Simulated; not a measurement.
# Magnetic state of MnRh from several starts

Aim: find out whether MnRh carries moments, and which collinear order costs least.

Method: PBEsol; plane-wave spin-polarised DFT, collinear, PAW, self-consistent single point; PAW set soft_1.

## (1) Starting point

Symmetry: P4/mmm, No. 123, tetragonal system. The conventional cell has a = 2.779 Å, b = 2.779 Å, c = 3.560 Å, α = 90.00°, β = 90.00°, γ = 90.00°. Nearest to Mn lie 8 Rh at 2.65 Å and 4 Mn at 2.78 Å. Rh has 8 Mn at 2.65 Å and 4 Rh at 2.78 Å nearest. Farther neighbours are not listed.

## (2) Run 1 (ferro +)

The first start has every moment pointing the same way.

input.yaml

```yaml
crystal:
  lattice:
    - [2.7789296501, 0.0, 0.0]
    - [0.0, 2.7789296501, 0.0]
    - [0.0, 0.0, 3.56]
  atoms:
    - { symbol: Mn, position: [0.0, 0.0, 0.0], spin: 3.5 }
    - { symbol: Rh, position: [0.5, 0.5, 0.5] }
magnetization:
  spin_polarized: true
kpoints:
  mp_grid: { grid: [14, 14, 12] }
hamiltonian:
  xc: pbesol
  pseudopotentials: { kind: paw, paw: { folder: soft_1 }, xc_functional: pbe }
scf:
  occupations: { method: fermi_dirac, width: 0.1 }
  lower_state_search: "off"
checkpoint:
  write: ground.run
  compress: false
  write_wavefunctions: false
  write_every: 100000
```

On the command line:

```
> dft run input.yaml --threads 4 --pin off --max-ram 8192MiB --backend cpu --events-out ev --progress --plain --runs-dir out
```

Numbers of over 12 decimals in the logs are rounded to 6 here.

Log:

```text
Engine: dft, x86_64-unknown-linux-gnu
Pseudopotentials: kind: paw
Pseudopotential: Mn, paw, valence charge 15, recommended cutoff 420 eV (normal), soft_1/Mn.paw
Pseudopotential: Rh, paw, valence charge 17, recommended cutoff 420 eV (normal), soft_1/Rh.paw
Functional definition: PBEsol
  exchange = pbesol_x
  correlation = pbesol_c
Crystal: 2 atoms, lattice volume = 27.492 Å³
Basis set: ecut = 420 eV, 543 PW (Γ)
Bands: 22, of which v1, the nominal top of the filled ones, is band 16 counted from 1 (15 counted from 0)
Symmetry: 16 space group operations
Space group: P4/mmm (ITA 123), of the structure as read, at distance tolerance 3.0e-5 Å
Magnetic group: BNS 123.339 (UNI 999), of the structure as read, at distance tolerance 3.0e-5 Å
k-points: 252 of 2352
Non-local potential: Mn, projectors of the file, l = 0: 3, l = 1: 2, l = 2: 3, l = 3: 1
Non-local potential: Rh, projectors of the file, l = 0: 3, l = 1: 2, l = 2: 2, l = 3: 1
PAW form: soft (Blöchl's): semilocal exchange-correlation on the pseudo side does not see the compensation charge
PAW frozen core: Mn, regenerated for the run's functional, and the local potential with it (the file was generated under x = pbe(κ = 0.804, μ = 0.219515), c = pbe(β = 0.066725))
PAW frozen core: Rh, regenerated for the run's functional, and the local potential with it (the file was generated under x = pbe(κ = 0.804, μ = 0.219515), c = pbe(β = 0.066725))
PAW one-centre angular grid: Mn, 590 points (default); XC on 64 Gauss nodes
PAW one-centre angular grid: Rh, 590 points (default); XC on 64 Gauss nodes
Initial density: superposition of atomic densities (chi_scale 0.1, normalization cell)
Starting moments: Σ|m| = 3.5 μB on 1 of 2 sites
Initial wavefunctions: pseudopotential atomic-orbital guess
Functional: x = pbesol(κ = 0.804, μ = 0.123457), c = pbesol(β = 0.046)
SCF iter   1: F=—  HF=-10209.213856 eV  |F-HF|=—  |Δ(HF+E_count)|=         —  Δρ=1.39e-1 (↑9.65e-2 ↓1.39e-1)  dr2=2.05e1  dr2_m=5.15e-1  M=2.458 μB ∫|m|=2.761 μB  β_m=0.30  ethr=3.10e-3  ⟨swp⟩=4.3  Hψ=40886  notcnv=0
preconditioner: auto → none  [metal: Δε(μ)=0.003 eV  Ē_g=7.553 eV  σ=0.100 eV  W_gap=0.01  n_scr=6 (ndim 8)  ℏωp=28.3 eV  f_vac=0.000  D(μ)=2.80/eV (n_scr^D=36)  sad-step TF]
SCF iter   2: F=—  HF=-10208.093300 eV  |F-HF|=—  |Δ(HF+E_count)|=    1.12e0  Δρ=9.30e-2 (↑9.30e-2 ↓4.75e-2)  dr2=5.00e0  dr2_m=1.59e-1  M=3.157 μB ∫|m|=3.233 μB  β_m=0.30  ethr=3.10e-3  ⟨swp⟩=2.7  Hψ=24859  notcnv=0
SCF iter   3: F=—  HF=-10207.539849 eV  |F-HF|=—  |Δ(HF+E_count)|=   5.53e-1  Δρ=1.90e-2 (↑1.55e-2 ↓1.90e-2)  dr2=2.71e-1  dr2_m=1.09e-2  M=3.239 μB ∫|m|=3.364 μB  β_m=0.30  ethr=3.10e-3  ⟨swp⟩=2.5  Hψ=23209  notcnv=0  defer=47
SCF iter   4: F=—  HF=-10207.530103 eV  |F-HF|=—  |Δ(HF+E_count)|=   9.75e-3  Δρ=9.33e-3 (↑9.33e-3 ↓9.01e-3)  dr2=1.56e-2  dr2_m=8.50e-3  M=3.314 μB ∫|m|=3.422 μB  β_m=0.30  ethr=8.47e-4  ⟨swp⟩=1.9  Hψ=14934  notcnv=0  defer=47
SCF iter   5: F=—  HF=-10207.542112 eV  |F-HF|=—  |Δ(HF+E_count)|=   1.20e-2  Δρ=6.61e-3 (↑4.71e-3 ↓6.61e-3)  dr2=1.40e-2  dr2_m=5.92e-3  M=3.334 μB ∫|m|=3.441 μB  β_m=0.30  ethr=4.86e-5  ⟨swp⟩=2.4  Hψ=15839  notcnv=0  defer=47
Mixer restart at iter 5: flushing history
spin-set hold released at iteration 5 (the charge has settled, or the pull on large starting moments outlasts its swing): the magnetisation degrees of freedom join the quasi-Newton model from the next iteration; the mixer history was flushed
SCF iter   6: F=—  HF=-10207.551325 eV  |F-HF|=—  |Δ(HF+E_count)|=   9.21e-3  Δρ=8.86e-3 (↑8.48e-3 ↓8.86e-3)  dr2=9.49e-2  dr2_m=2.77e-3  M=3.286 μB ∫|m|=3.410 μB  β_m=0.15  ethr=4.38e-5  ⟨swp⟩=2.2  Hψ=17612  notcnv=0  defer=47  recentre
SCF iter   7: F=—  HF=-10207.543908 eV  |F-HF|=—  |Δ(HF+E_count)|=   7.42e-3  Δρ=5.47e-3 (↑4.11e-3 ↓5.47e-3)  dr2=8.77e-3  dr2_m=4.50e-3  M=3.337 μB ∫|m|=3.445 μB  β_m=0.03  ethr=4.38e-5  ⟨swp⟩=2.2  Hψ=17282  notcnv=0  defer=12
SCF iter   8: F=—  HF=-10207.544260 eV  |F-HF|=—  |Δ(HF+E_count)|=   3.52e-4  Δρ=4.02e-3 (↑3.42e-3 ↓4.02e-3)  dr2=1.60e-4  dr2_m=3.45e-3  M=3.327 μB ∫|m|=3.440 μB  β_m=0.08  ethr=2.74e-5  ⟨swp⟩=1.0  Hψ=12296  notcnv=0  defer=6
SCF iter   9: F=—  HF=-10207.547753 eV  |F-HF|=—  |Δ(HF+E_count)|=   3.49e-3  Δρ=2.09e-3 (↑1.63e-3 ↓2.09e-3)  dr2=1.53e-4  dr2_m=8.47e-4  M=3.335 μB ∫|m|=3.451 μB  β_m=0.17  ethr=5.00e-7  ⟨swp⟩=2.0  Hψ=19498  notcnv=0  defer=6
SCF iter  10: F=—  HF=-10207.548794 eV  |F-HF|=—  |Δ(HF+E_count)|=   1.04e-3  Δρ=4.03e-4 (↑3.38e-4 ↓4.03e-4)  dr2=1.48e-5  dr2_m=2.67e-5  M=3.344 μB ∫|m|=3.464 μB  β_m=0.47  ethr=4.77e-7  ⟨swp⟩=2.0  Hψ=19731  notcnv=0  defer=6
SCF iter  11: F=—  HF=-10207.548810 eV  |F-HF|=—  |Δ(HF+E_count)|=   1.55e-5  Δρ=2.51e-4 (↑2.10e-4 ↓2.51e-4)  dr2=1.65e-6  dr2_m=1.23e-5  M=3.346 μB ∫|m|=3.464 μB  β_m=0.74  ethr=4.62e-8  ⟨swp⟩=2.4  Hψ=18461  notcnv=0  defer=6
SCF iter  12: F=—  HF=-10207.548818 eV  |F-HF|=—  |Δ(HF+E_count)|=   8.28e-6  Δρ=6.42e-5 (↑6.42e-5 ↓5.61e-5)  dr2=1.00e-6  dr2_m=7.30e-7  M=3.348 μB ∫|m|=3.466 μB  β_m=0.87  ethr=5.16e-9  ⟨swp⟩=2.0  Hψ=19044  notcnv=0  defer=6
SCF iter  13: F=—  HF=-10207.548818 eV  |F-HF|=—  |Δ(HF+E_count)|=   2.81e-7  Δρ=3.09e-5 (↑3.09e-5 ↓2.90e-5)  dr2=3.09e-7  dr2_m=1.90e-7  M=3.349 μB ∫|m|=3.466 μB  β_m=0.90  ethr=3.12e-9  ⟨swp⟩=2.2  Hψ=14891  notcnv=0  defer=6
SCF iter  14: F=-10207.548818 eV  HF=-10207.548818 eV  |F-HF|=2.54e-8  |Δ(HF+E_count)|=   1.07e-8  Δρ=1.05e-5 (↑8.69e-6 ↓1.05e-5)  dr2=3.40e-8  dr2_m=1.60e-8  M=3.349 μB ∫|m|=3.466 μB  ethr=3.13e-10  ⟨swp⟩=2.0  Hψ=21247  notcnv=0
SCF 1 converged in 14 iterations: F = -10207.548818 eV  dr2 = 3.40e-8
  greatest PAW one-centre occupation: 1.000 electrons in one spin orbital (limit 2), on the Mn atom at site 0 (counted from 0), in its partial waves of l = 0
SCF converged after 14 iterations
Magnetization: 3.3488 μB (17.6744 up, 14.3256 down)
Absolute magnetization: 3.4730 μB (∫|ρ↑−ρ↓|, with the PAW one-centre terms)
Spin contamination: 0.1752 ħ² per cell (⟨S²⟩ above its minimum at these occupations)
Per-site moments (μB) at R_I (Å): [(3.176765, 1.093679), (0.086350, 1.093679)]
Free energy (F): -10207.548818 eV
Harris-Foulkes:  -10207.548818 eV  (|F-HF|=2.54e-8)
Internal energy: -10207.465112 eV  (E = F + TS)
E sigma→0 (E₀):  -10207.506965 eV
Entropy (-TS):   -0.083706 eV (-41.853 meV/atom)
Fermi energy:    18.750756 eV
--- Per-component energies (eV) ---
  E_band       = -321.649858
  E_kinetic    = 852.739865
  E_local      = -3536.074401  (includes V_loc(G=0)·N_el)
  E_nonlocal   = 759.677038
  E_hartree    = 1314.893961
  E_xc         = -308.390841
  E_vxc        = -390.982954  (∫ρ·V_xc dr)
  E_paw        = -4837.278932  (= ΣΔE_a)
  E_vpaw       = -636.791304  (= ΣTr[D̂ρ^β])
  E_aug_tail   = 0.000213  (compensation charges beyond the density's cutoff)
  E_ewald      = -4453.477867
  E_core_change = 0.445851  (= ΣΔE_core)
  E_smearing   = -0.083706  (= −TS)
  E_closure    = 0.000000  (closes the sum)
  Σ components = -10207.548818   (vs F -10207.548818, Δ=0.00e0)
```

The job ended after 4.8 s (4 threads of Intel Xeon Platinum 8488C (Sapphire Rapids), shared host; peak memory 0.49 GiB).

Site moment by atom:

```tsv
atom	site moment (μB)
Mn1	3.18
Rh2	0.09
```

The run ends ferromagnetic, with moments up to 3.18 μB.

## (3) Start 2: antiferro q=(1/2,1/2,0) +−

Wavevectors q are in fractions of the reciprocal vectors of the first cell as typed.

Opposed moments come next; the k mesh has the same density, so that energies compare.

The cell is doubled to 4 atoms to hold this order.

input.yaml, the sections that differ from step 2:

```yaml
crystal:
  lattice:
    - [5.5578593002, 0.0, 0.0]
    - [2.7789296501, 2.7789296501, 0.0]
    - [0.0, 0.0, 3.56]
  atoms:
    - { symbol: Mn, position: [0.0, 0.0, 0.0], spin: 3.5 }
    - { symbol: Mn, position: [0.5, 0.0, 0.0], spin: -3.5 }
    - { symbol: Rh, position: [0.0, 0.5, 0.5] }
    - { symbol: Rh, position: [0.5, 0.5, 0.5] }
kpoints:
  mp_grid: { grid: [7, 14, 12] }
# magnetization, hamiltonian, scf, checkpoint: as in step 2
```

Log:

```text
[...]
Crystal: 4 atoms, lattice volume = 54.984 Å³
Basis set: ecut = 420 eV, 1067 PW (Γ)
Bands: 43, of which v1, the nominal top of the filled ones, is band 32 counted from 1 (31 counted from 0)
[... 1 set-up line as in the run before ...]
[...]
k-points: 140 of 1176
[...]
Starting moments: Σ|m| = 7 μB on 2 of 4 sites
Starting magnetic order: antiferromagnet; a translation exchanges its spin sublattices: spin-degenerate at every k-point
[...]
SCF iter   1: F=—  HF=-20418.871058 eV  |F-HF|=—  |Δ(HF+E_count)|=         —  Δρ=1.05e-1 (↑1.05e-1 ↓1.05e-1)  dr2=3.14e1  dr2_m=7.06e-1  M=0.000 μB ∫|m|=5.962 μB  β_m=0.30  ethr=3.10e-3  ⟨swp⟩=4.8  Hψ=19117  notcnv=0  defer=59
[...]
spin=Collinear: Kerker preconditioning applied to the charge; magnetization (m = ρ↑ − ρ↓) channel mixes plain (no charge-response kernel on spin).
SCF iter   2: F=—  HF=-20416.604123 eV  |F-HF|=—  |Δ(HF+E_count)|=    2.27e0  Δρ=5.68e-2 (↑5.68e-2 ↓5.68e-2)  dr2=5.14e0  dr2_m=2.03e-1  M=0.000 μB ∫|m|=6.627 μB  β_m=0.30  ethr=3.10e-3  ⟨swp⟩=2.5  Hψ=12057  notcnv=0  defer=125
[...]
SCF iter  12: F=-20415.820564 eV  HF=-20415.820564 eV  |F-HF|=1.18e-8  |Δ(HF+E_count)|=   5.10e-9  Δρ=2.18e-6 (↑2.18e-6 ↓2.18e-6)  dr2=1.37e-8  dr2_m=1.46e-11  M=0.000 μB ∫|m|=6.915 μB  ethr=4.95e-11  ⟨swp⟩=1.0  Hψ=14705  notcnv=0
SCF 1 converged in 12 iterations: F = -20415.820564 eV  dr2 = 1.37e-8
[...]
SCF converged after 12 iterations
Magnetization: 0.0000 μB (32.0000 up, 32.0000 down)
Absolute magnetization: 6.9707 μB (∫|ρ↑−ρ↓|, with the PAW one-centre terms)
[...]
Per-site moments (μB) at R_I (Å): [(3.148143, 1.093679), (-3.148143, 1.093679), (1.5683069128297547e-16, 1.093679), (-1.5683069128297547e-16, 1.093679)]
Free energy (F): -20415.820564 eV
[...]
Internal energy: -20415.711372 eV  (E = F + TS)
E sigma→0 (E₀):  -20415.765968 eV
Entropy (-TS):   -0.109192 eV (-27.298 meV/atom)
Fermi energy:    18.655471 eV
[...]
```

It took 6.1 s on 4 threads; peak memory 0.66 GiB; 18 s of CPU time.

Site moment by atom:

```tsv
atom	site moment (μB)
Mn1	3.15
Mn2	-3.15
Rh3	0.00
Rh4	0.00
```

The run ends antiferromagnetic, with moments up to 3.15 μB, 181 meV an atom below the first run in free energy.

## (4) Order 3, typed as antiferro q=(0,1/2,1/2) +−

The density is converged from the given moments; the state reached depends on that start.

The cell is doubled to 4 atoms to hold this order.

This run holds the same structure in another cell (a 5.558 → 2.779 Å, b 3.930 → 5.558 Å, c 3.560 → 4.516 Å, α 90.0 → 52.0°, γ 45.0 → 90.0°).

input.yaml, the sections that differ from step 3:

```yaml
crystal:
  lattice:
    - [2.7789296501, 0.0, 0.0]
    - [0.0, 5.5578593002, 0.0]
    - [0.0, 2.7789296501, 3.56]
  atoms:
    - { symbol: Mn, position: [0.0, 0.0, 0.0], spin: 3.5 }
    - { symbol: Mn, position: [0.0, 0.5, 0.0], spin: -3.5 }
    - { symbol: Rh, position: [0.5, 0.0, 0.5] }
    - { symbol: Rh, position: [0.5, 0.5, 0.5] }
kpoints:
  mp_grid: { grid: [14, 11, 11] }
# magnetization, hamiltonian, scf, checkpoint: as in step 3
```

Log:

```text
[...]
Crystal: 4 atoms, lattice volume = 54.984 Å³
Basis set: ecut = 420 eV, 1071 PW (Γ)
Bands: 43, of which v1, the nominal top of the filled ones, is band 32 counted from 1 (31 counted from 0)
Symmetry: 8 space group operations
[...]
k-points: 288 of 1694
[...]
Starting moments: Σ|m| = 7 μB on 2 of 4 sites
[...]
Absolute magnetization: 6.9925 μB (∫|ρ↑−ρ↓|, with the PAW one-centre terms)
[...]
Per-site moments (μB) at R_I (Å): [(3.212123, 1.093679), (-3.212123, 1.093679), (3.6090933035004904e-16, 1.093679), (-3.6090933035004904e-16, 1.093679)]
Free energy (F): -20415.429730 eV
[...]
Internal energy: -20415.302009 eV  (E = F + TS)
E sigma→0 (E₀):  -20415.365870 eV
Entropy (-TS):   -0.127721 eV (-31.930 meV/atom)
Fermi energy:    18.798282 eV
[...]
[key lines of the parts left out:]
SCF converged after 12 iterations
Magnetization: 0.0000 μB (32.0000 up, 32.0000 down)
```

Elapsed: 12 s, on 4 threads; peak memory 0.97 GiB; 36 s of CPU time.

Site moment by atom:

```tsv
atom	site moment (μB)
Mn1	3.21
Mn2	-3.21
Rh3	0.00
Rh4	0.00
```

The run ends antiferromagnetic, with moments up to 3.21 μB, 83.0 meV an atom below the first run in free energy.

## (5) Run 4 (antiferro q=(0,1/2,0) +−)

The density is converged from the given moments; the state reached depends on that start.

The cell is doubled to 4 atoms to hold this order.

This run holds the same structure in another cell (c 4.516 → 3.560 Å, α 52.0 → 90.0°).

input.yaml, the sections that differ from step 4:

```yaml
crystal:
  lattice:
    - [2.7789296501, 0.0, 0.0]
    - [0.0, 5.5578593002, 0.0]
    - [0.0, 0.0, 3.56]
  atoms:
    - { symbol: Mn, position: [0.0, 0.0, 0.0], spin: 3.5 }
    - { symbol: Mn, position: [0.0, 0.5, 0.0], spin: -3.5 }
    - { symbol: Rh, position: [0.5, 0.25, 0.5] }
    - { symbol: Rh, position: [0.5, 0.75, 0.5] }
kpoints:
  mp_grid: { grid: [14, 7, 12] }
# magnetization, hamiltonian, scf, checkpoint: as in step 4
```

Log:

```text
[...]
Crystal: 4 atoms, lattice volume = 54.984 Å³
Basis set: ecut = 420 eV, 1073 PW (Γ)
Bands: 43, of which v1, the nominal top of the filled ones, is band 32 counted from 1 (31 counted from 0)
[... 1 set-up line as in the run before ...]
[...]
k-points: 224 of 1176
[...]
Starting moments: Σ|m| = 7 μB on 2 of 4 sites
[...]
Absolute magnetization: 6.7398 μB (∫|ρ↑−ρ↓|, with the PAW one-centre terms)
[...]
Per-site moments (μB) at R_I (Å): [(3.136810, 1.093679), (-3.136810, 1.093679), (2.4074687023732505e-16, 1.093679), (-2.294451077874185e-16, 1.093679)]
Free energy (F): -20415.375050 eV
[...]
Internal energy: -20415.206502 eV  (E = F + TS)
E sigma→0 (E₀):  -20415.290776 eV
Entropy (-TS):   -0.168548 eV (-42.137 meV/atom)
Fermi energy:    18.633448 eV
[...]
[key lines of the parts left out:]
SCF converged after 12 iterations
Magnetization: 0.0000 μB (32.0000 up, 32.0000 down)
```

Wall time 9.4 s (4 threads); peak memory 0.83 GiB.

The run ends antiferromagnetic, with moments up to 3.14 μB, 69.4 meV an atom below the first run in free energy.

## (6) Order 5, typed as antiferro q=(0,0,1/2) +−

This order needs a doubled cell of 4 atoms.

This run holds the same structure in another cell (b 5.558 → 2.779 Å, c 3.560 → 7.120 Å).

input.yaml, the sections that differ from step 5:

```yaml
crystal:
  lattice:
    - [2.7789296501, 0.0, 0.0]
    - [0.0, 2.7789296501, 0.0]
    - [0.0, 0.0, 7.12]
  atoms:
    - { symbol: Mn, position: [0.0, 0.0, 0.0], spin: 3.5 }
    - { symbol: Mn, position: [0.0, 0.0, 0.5], spin: -3.5 }
    - { symbol: Rh, position: [0.5, 0.5, 0.25] }
    - { symbol: Rh, position: [0.5, 0.5, 0.75] }
kpoints:
  mp_grid: { grid: [14, 14, 6] }
# magnetization, hamiltonian, scf, checkpoint: as in step 5
```

Log:

```text
[...]
Crystal: 4 atoms, lattice volume = 54.984 Å³
Basis set: ecut = 420 eV, 1099 PW (Γ)
Bands: 43, of which v1, the nominal top of the filled ones, is band 32 counted from 1 (31 counted from 0)
[... 1 set-up line as in the run before ...]
[...]
k-points: 144 of 1176
[...]
Starting moments: Σ|m| = 7 μB on 2 of 4 sites
[...]
Absolute magnetization: 7.0623 μB (∫|ρ↑−ρ↓|, with the PAW one-centre terms)
[...]
Per-site moments (μB) at R_I (Å): [(3.245174, 1.093679), (-3.245174, 1.093679), (-1.7813998470135683e-16, 1.093679), (2.091555127752392e-16, 1.093679)]
Free energy (F): -20415.167370 eV
[...]
Internal energy: -20415.013131 eV  (E = F + TS)
E sigma→0 (E₀):  -20415.090250 eV
Entropy (-TS):   -0.154239 eV (-38.560 meV/atom)
Fermi energy:    18.745385 eV
[...]
[key lines of the parts left out:]
SCF converged after 12 iterations
Magnetization: 0.0000 μB (32.0000 up, 32.0000 down)
```

Run time: 5.7 s. Hardware: 4 threads; peak memory 0.66 GiB; 17 s of CPU time.

The run ends antiferromagnetic, with moments up to 3.25 μB, 17.4 meV an atom below the first run in free energy.

## (7) The states side by side

Lowest of the starts tried; no proof of the ground state. Ranking, by row:

```tsv
typed order	final state	order kept	energy over the lowest (meV an atom)	energy (meV a magnetic atom)	largest moment (μB)	net moment (μB a cell)	atoms
antiferro q=(1/2,1/2,0) +-	antiferromagnetic	yes	0	0	3.148	0	4
antiferro q=(0,1/2,1/2) +-	antiferromagnetic	yes	97.71	195.4	3.212	0	4
antiferro q=(0,1/2,0) +-	antiferromagnetic	yes	111.4	222.8	3.137	0	4
antiferro q=(0,0,1/2) +-	antiferromagnetic	yes	163.3	326.6	3.245	0	4
ferro +	ferromagnetic	yes	180.7	361.5	3.177	3.349	2
```

## (8) Do the couplings give these energies?

Couplings from a run on the lowest state (constrained moments), the nearest shells, then any above a tenth of the largest J:

```tsv
pair	distance (Å)	mean J (meV)	range within the shell (meV)
Mn–Mn	2.78	-26.8	0
Mn–Mn	3.56	5.03	0
Mn–Mn	3.93	-1.07	0
Mn–Mn	4.52	-5.38	0
Mn–Mn	5.30	6.90	0
Mn–Mn	5.56	-7.95	0
Mn–Mn	6.21	-0.788	0
Mn–Mn	6.60	-0.851	0
```

With E = −Σ J e·e over ordered pairs, summed pair by pair out to 10.96 Å, the orders cost (meV a magnetic atom):

```tsv
typed order	self-consistent	from the couplings
antiferro q=(1/2,1/2,0) +-	0.0	0.0
antiferro q=(0,1/2,1/2) +-	195.4	151.7
antiferro q=(0,1/2,0) +-	222.8	256.4
antiferro q=(0,0,1/2) +-	326.6	333.5
ferro +	361.5	305.4
```

## (9) Results

```
lowest state found                : antiferromagnetic (typed antiferro q=(1/2,1/2,0) +−)
largest site moment in that state : 3.15 μB
net moment a cell in that state   : 0 μB
next state                        : antiferromagnetic, 195 meV a magnetic atom higher
```

Of the runs that finished, the antiferromagnetic state from the start «antiferro q=(1/2,1/2,0) +−» lies lowest, with moments up to 3.15 μB, 195 meV a magnetic atom below the next, another antiferromagnetic state. The moments on Mn change by no more than 4 % between the orders, so they keep their size. The couplings rank the orders otherwise than the self-consistent runs; why was not tested.

Caveats: The k meshes of the cells are not all equivalent, which blurs small differences. Only free energies at a smearing of 0.1 eV are compared; with states at the Fermi level the differences shift at zero width. Only 5 distinct collinear end states were compared; further patterns, canted and longer-period orders are not in the ranking. The cell is a database entry; whether it is the phase that this substance takes at low temperature was not checked, so the results belong to this structure alone. The program's own search for lower states was off in the run that this rests on.

[Logs and program files are shortened in this print: banners, set-up blocks, solver, clock and traceback lines can be left out without a mark of their own.]

[Logs are printed without paths, hosts, clocks, repeated set-up lines and the standing remarks that a program may print on its own settings, such as how far it seeks lower states.]

[Hosts, paths, dates, database ids (printed as entryN), source tags and the programs' standing remarks are cut or masked in the printed files.]

[Where a cell is said to come from a database of computed structures, the database is the Materials Project.]
